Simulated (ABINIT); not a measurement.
## Aluminum: heat capacity C_V against temperature, fitted and tested on a withheld row

System: Aluminum, 1 Al in the cell, space group Fm-3m. Cell as run: a = 2.815, b = 2.815, c = 2.815 Å, angles 60.0, 60.0, 60.0°, 1 atoms. From the study “Aluminum (Fm-3m): electron-phonon coupling”.

Method: DFT LDA, scalar-relativistic, plane waves, PseudoDojo norm-conserving pseudopotentials (ABINIT 10.8.3). Settings shared by all rows: cutoff 16 Ha, 12×12×12 k-mesh, nonlocal form Legendre, Gaussian occupations, smearing width 0.01 Ha, 4×4×4 q-mesh, DOS mesh 20×20×20. These are harmonic frequencies at zero temperature: anharmonic shifts and linewidths and thermal expansion are left out.

Harmonic thermodynamic functions per atom, summed over the density of states scaled to three modes an atom; melting is ignored.

The table, with one value held back:

| temperature (K) | heat capacity C_V (J/mol-atom/K) |
| --- | --- |
| 0 | 0.00 |
| 50 | 3.38 |
| 100 | 12.32 |
| 200 | 20.36 |
| 300 | ? |
| 400 | 23.66 |
| 500 | 24.11 |
| 600 | 24.36 |
| 700 | 24.51 |
| 800 | 24.61 |
| 900 | 24.68 |
| 1000 | 24.73 |

**Question.** What heat capacity C_V should the row at temperature = 300 K hold? Fit a suitable law to the other rows.

**Law.** At high temperature the harmonic heat capacity approaches 3R as C_V = 3R (1 − Θ²/20T² + b/T⁴), a parabola in 1/T², with Θ the second-moment Debye temperature. Only rows above 0.85 × 3R are used. In symbols, C_V = c0 + c1 w + c2 w², w = 10⁴/T², with heat capacity C_V in J/mol-atom/K.

**Fit.** Least squares on 7 rows gives c0 = 24.9406, c1 = -21.2934 and c2 = 12.9042.

| temperature (K) | w | computed | fit | computed − fit |
| --- | --- | --- | --- | --- |
| 400 | 0.0625 | 23.66 | 23.660 | 0.000 |
| 500 | 0.04 | 24.11 | 24.110 | 0.000 |
| 600 | 0.027778 | 24.36 | 24.359 | 0.001 |
| 700 | 0.020408 | 24.51 | 24.511 | -0.001 |
| 800 | 0.015625 | 24.61 | 24.611 | -0.001 |
| 900 | 0.012346 | 24.68 | 24.680 | 0.000 |
| 1000 | 0.01 | 24.73 | 24.729 | 0.001 |

The intercept, 24.94, stands against 3R = 24.94 J/(mol K). From the linear term, Θ = √(−20 × 10⁴ c1 / c0) = 413 K.

**Prediction.** At temperature = 300 K, w = 0.11111, so the law predicts 22.734 J/mol-atom/K. The computed value is 22.73 J/mol-atom/K, within one unit of its last digit of the prediction. The row lies beyond the fitted rows, so this is an extrapolation. The miss is of the size of the rounding of the printed values.

Wall times in the study that this comes from, which may hold more runs than are used here (ABINIT, LDA, Al, 1 atom, k-mesh 12×12×12, cutoff 16 Ha), on shared hosts:

| run | q-mesh | hardware | wall time |
| --- | --- | --- | --- |
| single point | – | 2 MPI ranks of Intel Xeon Platinum 8259CL at 2.50GHz (Skylake/Cascade Lake) | 4.3 s |
| phonons by linear response | 4×4×4 | 2 MPI ranks of Intel Xeon Platinum 8259CL at 2.50GHz (Skylake/Cascade Lake) | 8.2 min |
| phonon density of states | 4×4×4 | 1 thread of Intel Xeon Platinum 8259CL at 2.50GHz (Skylake/Cascade Lake) | 0.97 s |

Each time is that of one step. Some steps read the files of earlier runs, which need not all be listed here.

[Hosts, paths, dates, database ids (printed as entryN), source tags and the programs' standing remarks are cut or masked in the printed files.]
